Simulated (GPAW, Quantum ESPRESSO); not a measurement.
**Near-edge structure at the O K edge of AlHO2 (delta-AlOOH, Pmn2_1)**

Aim: the O K edge of AlHO2 (delta-AlOOH, Pmn2_1) by two routes, a Lanczos recursion (XSpectra) and a sum over empty bands (GPAW), to see which features are robust.

Main program and level: Quantum ESPRESSO 7.5; core-hole supercells, plane-wave PAW LDA (first program; GPAW 26.7.0 follows as the second).

## 1. Starting point

It takes space group Pmn2_1 (No. 31, orthorhombic). Conventional cell: a = 2.832 Å, b = 4.224 Å, c = 4.712 Å, α = 90.00°, β = 90.00°, γ = 90.00°. Al has 6 O at 1.86 to 2.03 Å nearest. O has 1 H at 1.05 Å and 3 Al at 1.96 to 2.03 Å nearest. Nearest to O lie 1 H at 1.50 Å and 3 Al at 1.86 to 1.88 Å. H has 1 O at 1.05 Å nearest. Farther neighbours and most contacts between anions are not listed.

## 2. Ground state of the crystal (Quantum ESPRESSO)

The ground state comes first: it tells whether the system has a gap, which decides how the excited electron is treated.

The input, scf.in:

```
&control
   calculation='scf', prefix='x', pseudo_dir='../pp', outdir='tmp', tprnfor=.true.
/
&system
   ibrav=0, nat=8, ntyp=4, nbnd=20
   ecutwfc=50, ecutrho=360
   occupations='smearing', smearing='mv', degauss=0.015
/
&electrons
   conv_thr=8.0e-08, electron_maxstep=120
   mixing_beta=0.5
/
ATOMIC_SPECIES
Al 1.0 Al.lda-nl-kjpaw.UPF
O3 1.0 O.lda-n-kjpaw.UPF
O 1.0 O.lda-n-kjpaw.UPF
H 1.0 H.lda-n-kjpaw.UPF
CELL_PARAMETERS angstrom
  2.83203000 0.00000000 0.00000000
  0.00000000 4.22417000 0.00000000
  0.00000000 0.00000000 4.71247000
ATOMIC_POSITIONS crystal
Al   0.50000000 0.27490000 0.50000000
Al   0.00000000 0.72510000 0.00000000
O3   0.50000000 0.99920000 0.85300000
O    0.00000000 0.00080000 0.35300000
O    0.50000000 0.49870000 0.15600000
O    0.00000000 0.50130000 0.65600000
H    0.50000000 0.19980000 0.98340000
H    0.00000000 0.80020000 0.48340000
K_POINTS automatic
9 6 6 0 0 0
```

The input, Al.lda-nl-kjpaw.ld1.in:

```
&input
   title='Al', zed=13., rel=1, iswitch=3, dft='PZ',
   config='[Ne] 3s2 3p1 3d-1'
/
&inputp
   file_pseudopw='Al.lda-nl-kjpaw.UPF', author='',
   lpaw=.true.,
   pseudotype=3,
   lloc=2,
   which_augfun='PSQ',
   rmatch_augfun_nc=.true.,
   nlcc=.true.,
   new_core_ps=.true.,
   rcore=1.8,
   tm=.true.,
   lgipaw_reconstruction=.true., use_paw_as_gipaw=.true.
/
5
3S  1  0  2.00  0.00  1.50  1.90  0.0
3S  1  0  0.00  6.00  1.50  1.90  0.0
3P  2  1  1.00  0.00  1.50  1.90  0.0
3P  2  1  0.00  3.50  1.50  1.90  0.0
3D  3  2  0.00  1.00  1.90  1.90  0.0
```

The input, O.lda-n-kjpaw.ld1.in:

```
&input
   title='O', zed=8., rel=1, iswitch=3, dft='PZ',
   config='[He] 2s2 2p4'
/
&inputp
   file_pseudopw='O.lda-n-kjpaw.UPF', author='',
   lpaw=.true.,
   pseudotype=3,
   lloc=-1,
   rcloc=1.1,
   which_augfun='PSQ',
   rmatch_augfun_nc=.true.,
   nlcc=.true.,
   new_core_ps=.true.,
   rcore=0.7,
   tm=.true.,
   lgipaw_reconstruction=.true., use_paw_as_gipaw=.true.
/
4
2S  1  0  2.00  0.00  1.00  1.30  0.0
2S  1  0  0.00  1.00  1.00  1.30  0.0
2P  2  1  4.00  0.00  0.90  1.35  0.0
2P  2  1  0.00  0.05  0.90  1.35  0.0
```

The input, H.lda-n-kjpaw.ld1.in:

```
&input
   title='H', zed=1., rel=1, iswitch=3, dft='PZ',
   config='1s1 2p-2'
/
&inputp
   file_pseudopw='H.lda-n-kjpaw.UPF', author='',
   lpaw=.true.,
   pseudotype=3,
   lloc=1,
   which_augfun='PSQ',
   rmatch_augfun_nc=.true.,
   tm=.true.,
   lgipaw_reconstruction=.true., use_paw_as_gipaw=.true.
/
3
1S  1  0  1.00  0.00  0.80  1.00  0.0
1S  1  0  0.00  0.05  0.80  1.00  0.0
2P  2  1 -1.00  0.05  0.75  0.75  0.0
```

Command:

```sh
OMP_NUM_THREADS=1 mpirun --oversubscribe --bind-to none -np 4 pw.x -nk 4 -in scf.in > scf.out
```

The program printed:

```text
     [... banner and references ...]
using ibrav=0 with symmetry is DISCOURAGED, use correct ibrav instead

     G-vector sticks info
     --------------------

     Using Slab Decomposition

     bravais-lattice index     =            0
     lattice parameter (alat)  =       5.3518  a.u.
     unit-cell volume          =     380.4385 (a.u.)^3
     number of atoms/cell      =            8
     number of atomic types    =            4
     number of electrons       =        32.00
     number of Kohn-Sham states=           20
     kinetic-energy cutoff     =      50.0000  Ry
     charge density cutoff     =     360.0000  Ry
     scf convergence threshold =      8.0E-08
     mixing beta               =       0.5000
     number of iterations used =            8  plain     mixing
     Exchange-correlation= SLA  PZ   NOGX NOGC
                           (   1   1   0   0   0   0   0)

     celldm(1)=   5.351761  celldm(2)=   0.000000  celldm(3)=   0.000000
     celldm(4)=   0.000000  celldm(5)=   0.000000  celldm(6)=   0.000000

     crystal axes: (cart. coord. in units of alat)
               a(1) = (   1.000000   0.000000   0.000000 )
               a(2) = (   0.000000   1.491570   0.000000 )
               a(3) = (   0.000000   0.000000   1.663990 )

     reciprocal axes: (cart. coord. in units 2 pi/alat)
               b(1) = (  1.000000  0.000000  0.000000 )
               b(2) = (  0.000000  0.670435  0.000000 )
               b(3) = (  0.000000  0.000000  0.600965 )

     PseudoPot. #1 for Al:     Pseudo is Projector augmented-wave + core cor, Zval =  3.0

     ../pp/O.lda-n-kjpaw.UPF
     Pseudo is Projector augmented-wave + core cor, Zval =  6.0
     Shape of augmentation charge: PSQ
     Using radial grid of 1095 points,  4 beta functions with:
                l(1) =   0
                l(2) =   0
                l(3) =   1
                l(4) =   1
     Q(r) pseudized with 0 coefficients

     ../pp/O.lda-n-kjpaw.UPF
     Pseudo is Projector augmented-wave + core cor, Zval =  6.0
     Shape of augmentation charge: PSQ
     Using radial grid of 1095 points,  4 beta functions with:
                l(1) =   0
                l(2) =   0
                l(3) =   1
                l(4) =   1
     Q(r) pseudized with 0 coefficients

     ../pp/H.lda-n-kjpaw.UPF
     Pseudo is Projector augmented-wave, Zval =  1.0
     Shape of augmentation charge: PSQ
     Using radial grid of  929 points,  2 beta functions with:
                l(1) =   0
                l(2) =   0
     Q(r) pseudized with 0 coefficients

     atomic species   valence    mass     pseudopotential
     Al                3.00     1.00000     Al( 1.00)
     O3                6.00     1.00000     O ( 1.00)
     O                 6.00     1.00000     O ( 1.00)
     H                 1.00     1.00000     H ( 1.00)

      2 Sym. Ops. (no inversion) found

   Cartesian axes

     site n.     atom                  positions (alat units)
         1        Al     tau(   1) = (   0.5000000   0.4100325   0.8319951  )
         2        Al     tau(   2) = (   0.0000000   1.0815372   0.0000000  )
         3        O3     tau(   3) = (   0.5000000   1.4903764   1.4193836  )
         4        O      tau(   4) = (   0.0000000   0.0011933   0.5873885  )
         5        O      tau(   5) = (   0.5000000   0.7438458   0.2595825  )
         6        O      tau(   6) = (   0.0000000   0.7477239   1.0915775  )
         7        H      tau(   7) = (   0.5000000   0.2980156   1.6363679  )
         8        H      tau(   8) = (   0.0000000   1.1935540   0.8043728  )

     number of k points=   100  Marzari-Vanderbilt smearing, width (Ry)=  0.0150

     Number of k-points >= 100: set verbosity='high' to print them.

     Dense  grid:    43825 G-vectors     FFT dimensions: (  36,  50,  54)

     Smooth grid:    18103 G-vectors     FFT dimensions: (  25,  36,  45)

     Initial potential from superposition of free atoms

     starting charge      31.9959, renormalised to      32.0000
     Starting wfcs are   26 randomized atomic wfcs
     Checking if some PAW data can be deallocated...

     per-process dynamical memory:    50.2 Mb

     Self-consistent Calculation

     iteration #  1     ecut=    50.00 Ry     beta= 0.50
     Davidson diagonalization with overlap
     ethr =  1.00E-02,  avg # of iterations =  3.2

     total energy              =    -240.66128426 Ry
     estimated scf accuracy    <       1.41840978 Ry

     iteration #  2     ecut=    50.00 Ry     beta= 0.50
     Davidson diagonalization with overlap
     ethr =  4.43E-03,  avg # of iterations =  3.5

     total energy              =    -241.22541235 Ry
     estimated scf accuracy    <       0.09902593 Ry

     iteration #  3     ecut=    50.00 Ry     beta= 0.50
     Davidson diagonalization with overlap
     ethr =  3.09E-04,  avg # of iterations =  7.1

     total energy              =    -241.26075231 Ry
     estimated scf accuracy    <       0.05018896 Ry

     iteration #  4     ecut=    50.00 Ry     beta= 0.50
     Davidson diagonalization with overlap
     ethr =  1.57E-04,  avg # of iterations =  3.5

     total energy              =    -241.27547159 Ry
     estimated scf accuracy    <       0.00297134 Ry

     iteration #  5     ecut=    50.00 Ry     beta= 0.50
     Davidson diagonalization with overlap
     ethr =  9.29E-06,  avg # of iterations = 11.9

     total energy              =    -241.27367565 Ry
     estimated scf accuracy    <       0.02039916 Ry

[...]
total energy              =    -241.27685569 Ry
[...]
iteration # 10     ecut=    50.00 Ry     beta= 0.50
     Davidson diagonalization with overlap
     ethr =  1.77E-08,  avg # of iterations =  3.4

     total energy              =    -241.27685711 Ry
     estimated scf accuracy    <       0.00000083 Ry

     iteration # 11     ecut=    50.00 Ry     beta= 0.50
     Davidson diagonalization with overlap
     ethr =  2.58E-09,  avg # of iterations =  4.1

     total energy              =    -241.27685724 Ry
     estimated scf accuracy    <       0.00000032 Ry

     iteration # 12     ecut=    50.00 Ry     beta= 0.50
     Davidson diagonalization with overlap
     ethr =  9.97E-10,  avg # of iterations =  3.9

     End of self-consistent calculation

     Number of k-points >= 100: set verbosity='high' to print the bands.

     the Fermi energy is    11.4981 ev

!    total energy              =    -241.27685735 Ry
     total all-electron energy =     -1569.276305 Ry
     estimated scf accuracy    <          4.0E-09 Ry
     smearing contrib. (-TS)   =      -0.00000000 Ry
     internal energy E=F+TS    =    -241.27685735 Ry

     The total energy is F=E-TS. E is the sum of the following terms:
     one-electron contribution =     -25.45188812 Ry
     hartree contribution      =      35.38734828 Ry
     xc contribution           =     -36.84744650 Ry
     ewald contribution        =    -113.85733959 Ry
     one-center paw contrib.   =    -100.50753141 Ry

     convergence has been achieved in  12 iterations

     Forces acting on atoms (cartesian axes, Ry/au):

     atom    1 type  1   force =     0.00000000   -0.00710918   -0.00482239
     atom    2 type  1   force =     0.00000000    0.00710848   -0.00482283
     atom    3 type  2   force =     0.00000000   -0.00199057   -0.00099728
     atom    4 type  3   force =     0.00000000    0.00199164   -0.00099592
     atom    5 type  3   force =     0.00000000   -0.00662612   -0.00000110
     atom    6 type  3   force =     0.00000000    0.00662575    0.00000011
     atom    7 type  4   force =     0.00000000    0.00615611    0.00581983
     atom    8 type  4   force =     0.00000000   -0.00615611    0.00581959

     Total force =     0.019719     Total SCF correction =     0.000040

     XML data file, charge density, pseudopotentials, collected wavefunctions

=------------------------------------------------------------------------------=
   JOB DONE.
=------------------------------------------------------------------------------=
```

It took 27 s on 4 MPI ranks of Arm Neoverse V2, shared host; peak memory 0.09 GiB; 1.8 min of CPU time.

Absorbing atoms carry a label of their own (element plus a letter or digit), as the spectrum program needs them as separate species.

The mesh shows a gap of 5.95 eV, so the hole is first treated in a charged cell, without the excited electron.

## 3. Spectrum without a core hole, O atom 3 (Quantum ESPRESSO)

Without a hole the spectrum is the empty density of states of the right symmetry on the absorber, weighted by matrix elements. It needs only the small cell and serves as the baseline.

The absorber has 1 H at 1.05 Å, 2 Al at 1.96 Å and 1 Al at 2.03 Å (distorted tetrahedral, site symmetry m).

The input, xspectra.in:

```
&input_xspectra
   calculation='xanes_dipole', edge='K'
   prefix='x', outdir='tmp', xiabs=2, xe0=9.3934
   xonly_plot=.false., x_save_file='xanes.sav'
   xniter=3000, xcheck_conv=20, xerror=0.005
   xcoordcrys=.false., xepsilon(1)=1, xepsilon(2)=0, xepsilon(3)=0
/
&plot
   xnepoint=413, xemin=-10, xemax=45, terminator=.true., cut_occ_states=.true.
   xgamma=0.4
/
&pseudos
   filecore='../O.wfc'
/
&cut_occ
   cut_desmooth=0.1, cut_stepl=0.05, cut_stepu=0.05, cut_ierror=1e-5
/
8 5 5 0 0 0
```

Command:

```sh
OMP_NUM_THREADS=1 mpirun --oversubscribe --bind-to none -np 4 xspectra.x -nk 4 -in xspectra.in > xspectra.out
```

The program printed:

```text
     [... banner and references ...]
Reading input_file

     calculation: xanes_dipole

     xepsilon  [cartesian coordinates]:   1.000000   0.000000   0.000000

     xonly_plot: FALSE
        => complete calculation: Lanczos + spectrum plot

     filecore (core-wavefunction file): ../O.wfc

     main plot parameters:
        cut_occ_states: TRUE
        gamma_mode:  constant
        -> using xgamma [eV]:  0.40
        xemin [eV]: -10.00
        xemax [eV]:  45.00
        xnepoint:  413
        xe0 [eV]:   9.393400 (energy zero read in input file)

[...]
Results of STEP 1 successfully written in x_save_file
     x_save_file name:
     ->  xanes.sav
     x_save_file version:  2

     ... End STEP 1 ...

     ... Begin STEP 2 ...

     The spectrum is calculated using the following parameters:
        xe0 [eV]:    9.3934
        the occupied states are elimintate from the spectrum
        xemin [eV]: -10.00
        xemax [eV]:  45.00
        xnepoint:  413
        constant broadening parameter [eV]:    0.400
        Core level energy [eV]:  -543.1
         (from electron binding energy of neutral atoms in X-ray data booklet)

     Cross-section successfully written in xanes.dat

     ... End STEP 2 ...

                                END JOB XSpectra
```

The job ended after 67 s (4 MPI ranks; peak memory 0.07 GiB; 4.5 min of CPU time).

The O K spectrum, O atom 3, no core hole (energy from the lowest empty level; intensity scaled to a mean of 1 over the first 20 eV; the points at xe0, where the cut of filled states can leave a spike, are interpolated; polarised curves are means over the symmetry-equivalent atoms):

```csv
E (eV),isotropic,ε ∥ x,ε ∥ y,ε ∥ z
-2.0,0.03,0.03,0.03,0.03
-1.5,0.04,0.04,0.04,0.04
-1.0,0.05,0.05,0.04,0.05
-0.5,0.05,0.06,0.05,0.06
0.0,0.07,0.07,0.06,0.07
0.5,0.10,0.10,0.09,0.10
1.0,0.15,0.15,0.13,0.15
1.5,0.20,0.22,0.18,0.21
2.0,0.31,0.33,0.25,0.34
2.5,0.49,0.55,0.39,0.52
3.0,0.71,0.78,0.57,0.78
3.5,1.04,1.25,0.81,1.05
4.0,1.20,1.39,1.02,1.19
4.5,1.41,1.69,1.34,1.20
5.0,1.44,1.74,1.32,1.27
5.5,1.46,1.68,1.30,1.41
6.0,1.54,1.52,1.36,1.72
6.5,1.73,1.57,1.55,2.07
7.0,2.39,2.30,2.05,2.82
7.5,2.59,2.56,2.28,2.92
8.0,2.79,2.09,3.26,3.01
8.5,3.15,1.96,4.35,3.14
9.0,2.64,1.69,4.05,2.19
9.5,2.18,1.47,3.45,1.61
10.0,1.72,1.12,2.66,1.37
10.5,1.24,0.79,1.67,1.25
11.0,0.89,0.65,1.00,1.02
11.5,0.56,0.46,0.58,0.64
12.0,0.42,0.41,0.39,0.45
12.5,0.44,0.54,0.34,0.45
13.0,0.50,0.73,0.32,0.45
13.5,0.55,0.90,0.30,0.45
14.0,0.51,0.79,0.28,0.45
14.5,0.45,0.58,0.32,0.45
15.0,0.48,0.52,0.38,0.55
15.5,0.48,0.43,0.46,0.54
16.0,0.50,0.42,0.54,0.52
16.5,0.47,0.42,0.52,0.47
17.0,0.46,0.37,0.53,0.48
17.5,0.54,0.43,0.63,0.56
18.0,0.53,0.44,0.61,0.52
18.5,0.47,0.43,0.53,0.45
19.0,0.46,0.43,0.52,0.44
19.5,0.53,0.49,0.59,0.52
20.0,0.52,0.52,0.52,0.53
20.5,0.52,0.55,0.49,0.51
21.0,0.51,0.53,0.46,0.54
21.5,0.56,0.60,0.52,0.58
22.0,0.70,0.71,0.75,0.65
22.5,0.73,0.84,0.77,0.59
23.0,0.60,0.68,0.62,0.52
23.5,0.52,0.57,0.49,0.50
24.0,0.42,0.49,0.39,0.38
24.5,0.37,0.42,0.35,0.34
25.0,0.38,0.42,0.37,0.34
25.5,0.41,0.47,0.38,0.36
26.0,0.41,0.51,0.33,0.39
26.5,0.37,0.45,0.30,0.36
27.0,0.41,0.49,0.35,0.38
27.5,0.44,0.56,0.37,0.40
28.0,0.39,0.48,0.32,0.36
28.5,0.36,0.43,0.30,0.34
29.0,0.37,0.42,0.31,0.38
29.5,0.41,0.48,0.33,0.40
30.0,0.44,0.54,0.37,0.41
30.5,0.51,0.69,0.39,0.45
31.0,0.54,0.69,0.43,0.51
31.5,0.56,0.72,0.42,0.54
32.0,0.55,0.69,0.44,0.51
```

Main maxima below 24 eV (height): 8.4 eV (3.16), 13.6 eV (0.56), 17.6 eV (0.55) and 22.3 eV (0.75). A K edge sees empty p states on the absorber.

## 4. Another broadening

The final state's lifetime shortens with energy, so measured features broaden above the edge; the saved Lanczos coefficients are redrawn with a width that grows.

The input, xspectra_plot.in:

```
&input_xspectra
   calculation='xanes_dipole', edge='K'
   prefix='x', outdir='tmp', xiabs=2, xe0=9.3934
   xonly_plot=.true., x_save_file='xanes.sav'
   xniter=3000, xcheck_conv=20, xerror=0.005
   xcoordcrys=.false., xepsilon(1)=1, xepsilon(2)=0, xepsilon(3)=0
/
&plot
   xnepoint=413, xemin=-10, xemax=45, terminator=.true., cut_occ_states=.true.
   gamma_mode='variable', gamma_energy(1)=4, gamma_energy(2)=25, gamma_value(1)=0.3, gamma_value(2)=2.5
/
&pseudos
   filecore='../O.wfc'
/
&cut_occ
   cut_desmooth=0.1, cut_stepl=0.05, cut_stepu=0.05, cut_ierror=1e-5
/
8 5 5 0 0 0
```

Command:

```sh
OMP_NUM_THREADS=1 xspectra.x -in xspectra_plot.in > xspectra_plot.out
```

The program printed:

```text
     [... banner and references ...]
Reading input_file
     -------------------------------------------------------------------------

     calculation: xanes_dipole

     xonly_plot: TRUE
        => only the spectrum plot

     main plot parameters:
        cut_occ_states: TRUE
        gamma_mode:  variable
        -> first, constant up to point ( 4.00, 0.30) [eV]
        -> then, linear up to point (25.00, 2.50) [eV]
        -> finally, constant up to xemax
        xemin [eV]: -10.00
        xemax [eV]:  45.00
        xnepoint:  413
[...]
xemin [eV]: -10.00
        xemax [eV]:  45.00
        xnepoint:  413
        energy-dependent broadening parameter:
         -> first, constant up to point ( 4.00, 0.30) [eV]
         -> then, linear up to point (25.00, 2.50) [eV]
         -> finally, constant up to xemax
        Core level energy [eV]:  -543.1
         (from electron binding energy of neutral atoms in X-ray data booklet)

     Cross-section successfully written in xanes.dat

     -------------------------------------------------------------------------
                                END JOB XSpectra
     -------------------------------------------------------------------------
[key lines of the parts left out:]
Fermi level [eV]:   6.4187
```

It took 6.7 s on 1 MPI rank; peak memory 0.04 GiB.

With a Lorentzian half width 0.3 eV up to 4 eV, rising linearly to 2.5 eV at 25 eV (counted from xe0, 3.0 eV below the zero used here), the maxima are 8.3 eV (2.39).

## 5. Supercell without a hole, the energy reference (Quantum ESPRESSO)

The photon energy needs a difference of total energies, so the cell and mesh of the coming hole run are first run without a hole.

The input, scf.in:

```
&control
   calculation='scf', prefix='x', pseudo_dir='../pp', outdir='tmp', tprnfor=.true.
/
&system
   ibrav=0, nat=16, ntyp=3, nbnd=36
   ecutwfc=50, ecutrho=360
   occupations='fixed'
/
&electrons
   conv_thr=1.6e-07, electron_maxstep=120
   mixing_beta=0.5
/
ATOMIC_SPECIES
Al 1.0 Al.lda-nl-kjpaw.UPF
O 1.0 O.lda-n-kjpaw.UPF
H 1.0 H.lda-n-kjpaw.UPF
CELL_PARAMETERS angstrom
  -2.83203000 4.22417000 0.00000000
  -2.83203000 -4.22417000 0.00000000
  2.83203000 0.00000000 4.71247000
ATOMIC_POSITIONS crystal
Al   0.13745000 0.86255000 0.50000000
Al   0.63745000 0.36255000 0.50000000
Al   0.36255000 0.63745000 0.00000000
Al   0.86255000 0.13745000 0.00000000
O    0.67610000 0.67690000 0.85300000
O    0.17610000 0.17690000 0.85300000
O    0.17690000 0.17610000 0.35300000
O    0.67690000 0.67610000 0.35300000
O    0.07735000 0.57865000 0.15600000
O    0.57735000 0.07865000 0.15600000
O    0.57865000 0.07735000 0.65600000
O    0.07865000 0.57735000 0.65600000
H    0.34160000 0.14180000 0.98340000
H    0.84160000 0.64180000 0.98340000
H    0.64180000 0.84160000 0.48340000
H    0.14180000 0.34160000 0.48340000
K_POINTS automatic
4 4 4 0 0 0
```

Command:

```sh
OMP_NUM_THREADS=1 mpirun --oversubscribe --bind-to none -np 4 pw.x -nk 4 -in scf.in > scf.out
```

The program printed:

```text
     [... banner and references ...]
[banner, memory and clock lines left out]
Found identity + ( -0.5000  0.5000  0.0000) symmetry
     This is a supercell, fractional translations are disabled
     using ibrav=0 with symmetry is DISCOURAGED, use correct ibrav instead

     G-vector sticks info

     bravais-lattice index     =            0
     lattice parameter (alat)  =       9.6105  a.u.
     unit-cell volume          =     760.8770 (a.u.)^3
     number of atoms/cell      =           16
[...]
Forces acting on atoms (cartesian axes, Ry/au):

     atom    1 type  1   force =    -0.00000005   -0.00709731   -0.00481742
     atom    2 type  1   force =     0.00000005   -0.00709731   -0.00481742
     atom    3 type  1   force =     0.00000000    0.00709801   -0.00481647
[...]
atom   15 type  3   force =     0.00000000   -0.00615585    0.00582114
     atom   16 type  3   force =    -0.00000000   -0.00615598    0.00582117

     Total force =     0.027876     Total SCF correction =     0.000090

     XML data file, charge density, pseudopotentials, collected wavefunctions
[key lines of the parts left out:]
!    total energy              =    -482.55370673 Ry
convergence has been achieved in  15 iterations
```

The job ended after 45 s (4 MPI ranks; peak memory 0.13 GiB; 3 min of CPU time).

Reference energy: -42702.184 eV with the cores included.

(Continued in part 2 of 6.)

[Banner, clock and machine lines of the logs are left out without a mark of their own.]

[Logs are printed without paths, hosts, clocks, repeated set-up lines and the standing remarks that a program may print on its own settings, such as how far it seeks lower states.]

[Hosts, paths, dates, database ids (printed as entryN), source tags and the programs' standing remarks are cut or masked in the printed files.]

[Lists of maxima count a maximum above −3 eV only where it reaches 4 % of the highest in the window and stands out from its surroundings by 2 % of it (1.5 % where it reaches 55 %); shoulders and weaker maxima are passed over, and of the rest the first, up to two pre-edge ones and the few strongest are named.]
